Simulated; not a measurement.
# EuZn2As2: which magnetic order is lowest, part 2 of 2

A self-consistent run ends on one state, which hangs on the start. Several orders of EuZn2As2 are therefore started and their energies compared.

Plane-wave spin-polarised DFT; first run at LDA with U = 6 eV on Eu f; each input names its own settings.

So far. Step 2 (Run 1 (ferro +)): The run ends ferromagnetic, with moments up to 6.88 μB.

### 3. Order 2, typed as antiferro q=(0,1/2,0) +−

Level of this step: LDA with U = 6 eV on Eu f; plane-wave spin-polarised DFT, collinear, default PAW files, self-consistent single point.

Wavevectors q are in fractions of the reciprocal vectors of the first cell as typed.

Now an order with opposed moments, at the same cutoff and smearing.

The cell is doubled to 10 atoms to hold this order.

File input.yaml:

```yaml
crystal:
  lattice:
    - [4.2070070711, 0.0, 0.0]
    - [-4.207007071, 7.2867499948, 0.0]
    - [0.0, 0.0, 7.0875974526]
  atoms:
    - { symbol: Eu, position: [0.0, 0.0, 0.0], spin: 7.0 }
    - { symbol: Eu, position: [0.0, 0.5, 0.0], spin: -7.0 }
    - { symbol: Zn, position: [0.66666667, 0.166666665, 0.36750673] }
    - { symbol: Zn, position: [0.66666667, 0.666666665, 0.36750673] }
    - { symbol: Zn, position: [0.33333333, 0.333333335, 0.63249327] }
    - { symbol: Zn, position: [0.33333333, 0.833333335, 0.63249327] }
    - { symbol: As, position: [0.66666667, 0.166666665, 0.73305313] }
    - { symbol: As, position: [0.66666667, 0.666666665, 0.73305313] }
    - { symbol: As, position: [0.33333333, 0.333333335, 0.26694687] }
    - { symbol: As, position: [0.33333333, 0.833333335, 0.26694687] }
magnetization:
  spin_polarized: true
kpoints:
  mp_grid: { grid: [10, 5, 6] }
hamiltonian:
  xc: lda
  hubbard: { sites: [{ species: Eu, l: f, u_eff: 6.0 }] }
scf:
  occupations: { method: fermi_dirac, width: 0.15 }
  lower_state_search: "off"
checkpoint:
  write: ground.run
  compress: false
  write_wavefunctions: false
  write_every: 100000
```

The run is started by

```console
dft run input.yaml --threads 4 --pin off --max-ram 8192MiB --backend cpu --events-out ev --progress --plain --runs-dir out
```

Numbers of over 12 decimals in the logs are rounded to 6 here.

Log:

```text
[...]
Crystal: 10 atoms, lattice volume = 217.273 Å³
Basis set: ecut = 420 eV, 4205 PW (Γ)
Bands: 94, of which v1, the nominal top of the filled ones, is band 71 counted from 1 (70 counted from 0)
Symmetry: 4 space group operations
[...]
k-points: 96 of 300
[...]
Starting moments: Σ|m| = 14 μB on 2 of 10 sites
Starting magnetic order: antiferromagnet; a translation exchanges its spin sublattices: spin-degenerate at every k-point
[...]
SCF iter   1: F=—  HF=-49216.942374 eV  |F-HF|=—  |Δ(HF+E_count)|=         —  Δρ=1.76e-1 (↑1.76e-1 ↓1.76e-1)  dr2=1.65e1  dr2_m=5.94e1  M=0.000 μB ∫|m|=14.813 μB  β_m=1.00  ethr=3.10e-3  ⟨swp⟩=5.9  Hψ=36151  notcnv=0
[...]
spin=Collinear: Resta preconditioning applied to the charge; magnetization (m = ρ↑ − ρ↓) channel mixes plain (no charge-response kernel on spin).
SCF iter   2: F=—  HF=-49200.929269 eV  |F-HF|=—  |Δ(HF+E_count)|=    1.60e1  Δρ=2.79e-2 (↑2.79e-2 ↓2.79e-2)  dr2=4.48e0  dr2_m=1.01e0  M=0.000 μB ∫|m|=14.470 μB  β_m=1.00  ethr=3.10e-3  ⟨swp⟩=3.7  Hψ=28592  notcnv=0  defer=24
[...]
SCF iter  10: F=—  HF=-49217.157068 eV  |F-HF|=—  |Δ(HF+E_count)|=   4.65e-2  Δρ=1.86e-4 (↑1.86e-4 ↓1.86e-4)  dr2=4.61e-5  dr2_m=5.49e-5  M=0.000 μB ∫|m|=14.230 μB  β_m=0.30  ethr=1.20e-7  ⟨swp⟩=3.0  Hψ=17912  notcnv=0  defer=594
[...]
spin-set hold released at iteration 10 (site moments contracting): the magnetisation degrees of freedom join the quasi-Newton model from the next iteration; the mixer history was flushed
SCF iter  11: F=—  HF=-49217.178757 eV  |F-HF|=—  |Δ(HF+E_count)|=   2.17e-2  Δρ=1.82e-4 (↑1.82e-4 ↓1.82e-4)  dr2=4.11e-5  dr2_m=5.28e-5  M=0.000 μB ∫|m|=14.230 μB  β_m=0.65  ethr=3.25e-8  ⟨swp⟩=3.0  Hψ=16548  notcnv=0  defer=594
[...]
SCF iter  16: F=-49217.200796 eV  HF=-49217.200796 eV  |F-HF|=2.69e-10  |Δ(HF+E_count)|=   5.19e-7  Δρ=1.68e-6 (↑1.68e-6 ↓1.68e-6)  dr2=3.85e-8  dr2_m=1.13e-9  M=0.000 μB ∫|m|=14.228 μB  ethr=7.04e-11  ⟨swp⟩=12.6  Hψ=43481  notcnv=0
SCF 1, on 94 bands, converged in 16 iterations: F = -49217.200796 eV; the run's SCF on all bands comes behind
[...]
SCF converged after 16 iterations
Magnetization: 0.0000 μB (71.0000 up, 71.0000 down)
Absolute magnetization: 14.2305 μB (∫|ρ↑−ρ↓|, with the PAW one-centre terms)
[...]
Per-site moments (μB) at R_I (Å): [(6.879487, 1.270028), (-6.879487, 1.270028), (0.00199901, 1.044172), (-0.00199901, 1.044172), (-0.00199901, 1.044172), (0.00199901, 1.044172), (-0.00346857, 1.044172), (0.00346857, 1.044172), (0.00346857, 1.044172), (-0.00346857, 1.044172)]
Free energy (F): -49217.200796 eV
[...]
Internal energy: -49217.161202 eV  (E = F + TS)
E sigma→0 (E₀):  -49217.180999 eV
Entropy (-TS):   -0.039594 eV (-3.959 meV/atom)
Fermi energy:    10.291722 eV
[...]
--- Band table (eV; the first three rows and the last of 192) ---
  k-point 0 ↑: bands = [... 67 lower, 8.6167, 10.2054, 10.2330, 10.2367, 10.4106, 10.5543, 10.7864, 11.9683, ... 19 higher]
  k-point 1 ↑: bands = [... 67 lower, 8.7872, 9.4478, 10.0623, 10.0658, 10.3279, 10.6396, 11.4206, 12.2658, ... 19 higher]
  k-point 2 ↑: bands = [... 67 lower, 8.9408, 9.0884, 9.6970, 9.6982, 10.2845, 10.8150, 11.7133, 12.0820, ... 19 higher]
  k-point 95 ↓: bands = [... 67 lower, 8.2828, 8.3654, 8.5573, 8.5645, 12.2776, 12.3548, 12.4412, 12.7186, ... 19 higher]
Bands: 96, of which v1, the nominal top of the filled ones, is band 71 counted from 1 (70 counted from 0)
[...]
SCF iter   3: F=-49217.200796 eV  HF=-49217.200796 eV  |F-HF|=6.14e-9  |Δ(HF+E_count)|=   7.36e-9  Δρ=7.75e-7 (↑7.75e-7 ↓7.75e-7)  dr2=1.03e-8  dr2_m=2.73e-11  M=0.000 μB ∫|m|=14.228 μB  ethr=2.02e-11  ⟨swp⟩=1.8  Hψ=23450  notcnv=0
SCF 2 converged in 3 iterations: F = -49217.200796 eV  dr2 = 1.03e-8
SCF converged after 19 iterations (16 of them on 94 bands)
Magnetization: 0.0000 μB (71.0000 up, 71.0000 down)
Absolute magnetization: 14.2305 μB (∫|ρ↑−ρ↓|, with the PAW one-centre terms)
[...]
Per-site moments (μB) at R_I (Å): [(6.879491, 1.270028), (-6.879491, 1.270028), (0.00199905, 1.044172), (-0.00199905, 1.044172), (-0.00199905, 1.044172), (0.00199905, 1.044172), (-0.00346887, 1.044172), (0.00346887, 1.044172), (0.00346887, 1.044172), (-0.00346887, 1.044172)]
Free energy (F): -49217.200796 eV
[...]
Internal energy: -49217.161203 eV  (E = F + TS)
E sigma→0 (E₀):  -49217.180999 eV
Entropy (-TS):   -0.039593 eV (-3.959 meV/atom)
Fermi energy:    10.291731 eV
[...]
--- Band table (eV; the first three rows and the last of 192) ---
  k-point 0 ↑: bands = [... 67 lower, 8.6167, 10.2054, 10.2330, 10.2367, 10.4106, 10.5543, 10.7864, 11.9683, ... 21 higher]
  k-point 1 ↑: bands = [... 67 lower, 8.7872, 9.4478, 10.0623, 10.0658, 10.3280, 10.6396, 11.4206, 12.2658, ... 21 higher]
  k-point 2 ↑: bands = [... 67 lower, 8.9408, 9.0884, 9.6970, 9.6982, 10.2845, 10.8150, 11.7133, 12.0820, ... 21 higher]
  k-point 95 ↓: bands = [... 67 lower, 8.2828, 8.3653, 8.5573, 8.5645, 12.2776, 12.3548, 12.4413, 12.7186, ... 21 higher]
Occupation matrices written to <dir>
```

It took 75 s on 4 threads of Arm Neoverse V2, shared host; peak memory 3 GiB.

Site moment by atom:

| atom | site moment (μB) |
| --- | --- |
| Eu1 | 6.88 |
| Eu2 | -6.88 |
| Zn3 | 0.00 |
| Zn4 | 0.00 |
| Zn5 | 0.00 |
| Zn6 | 0.00 |
| As7 | 0.00 |
| As8 | 0.00 |
| As9 | 0.00 |
| As10 | 0.00 |

The run ends antiferromagnetic, with moments up to 6.88 μB, 0.759 meV an atom above the first run in free energy.

### 4. Energies of the orders

Lowest of the starts tried; no proof of the ground state. Ranking, by row:

| typed order | final state | order kept | energy over the lowest (meV an atom) | energy (meV a magnetic atom) | largest moment (μB) | net moment (μB a cell) | atoms |
| --- | --- | --- | --- | --- | --- | --- | --- |
| ferro + | ferromagnetic | yes | 0 | 0 | 6.879 | 6.995 | 5 |
| antiferro q=(0,1/2,0) +- | antiferromagnetic | yes | 0.759 | 3.795 | 6.879 | 0 | 10 |

### 5. Outcome

| Property | Result |
| --- | --- |
| lowest state found | ferromagnetic (typed ferro +) |
| largest site moment in that state | 6.88 μB |
| net moment a cell in that state | 7 μB |
| next state | antiferromagnetic, 3.80 meV a magnetic atom higher |

**Reading.** Of the runs that finished, the ferromagnetic state from the start «ferro +» lies lowest, with moments up to 6.88 μB, 3.8 meV a magnetic atom below the next, an antiferromagnetic state. The moments on Eu change by no more than 1 % between the orders, so they keep their size.

To bear in mind: Only free energies at a smearing of 0.15 eV are compared; with states at the Fermi level the differences shift at zero width. Only 2 distinct end states were reached, which is no proof of the ground state: further patterns and wavevectors are not in the ranking. Computed site moments are spin alone, and a bulk measurement is set against the net moment of the parallel state; measured ones hold the orbital part as well. The cell is a computed entry of a database, at its computed volume; whether it is the phase that this substance takes at low temperature was not checked, so the results belong to this structure alone. The program's own search for lower states was off in the run that this rests on. The 4f shell is half filled, so it carries no orbital moment to first order.

Computed beside measured:

```
                                     quantity  measured  LDA with U = 6 eV on Eu f
moment (net of the parallel state, a Eu) (μB)         7              7.00 (-0.1 %)
```

Measured values from pmc:9427830 (2022).

How well it matches: The moment is off by -0.1 %. No cell relaxation is part of this session.

[Logs and program files are shortened in this print: banners, set-up blocks, solver, clock and traceback lines can be left out without a mark of their own.]

[Logs are printed without paths, hosts, clocks, repeated set-up lines and the standing remarks that a program may print on its own settings, such as how far it seeks lower states.]

[Hosts, paths, dates, database ids (printed as entryN), source tags and the programs' standing remarks are cut or masked in the printed files.]

[Where a cell is said to come from a database of computed structures, the database is the Materials Project.]
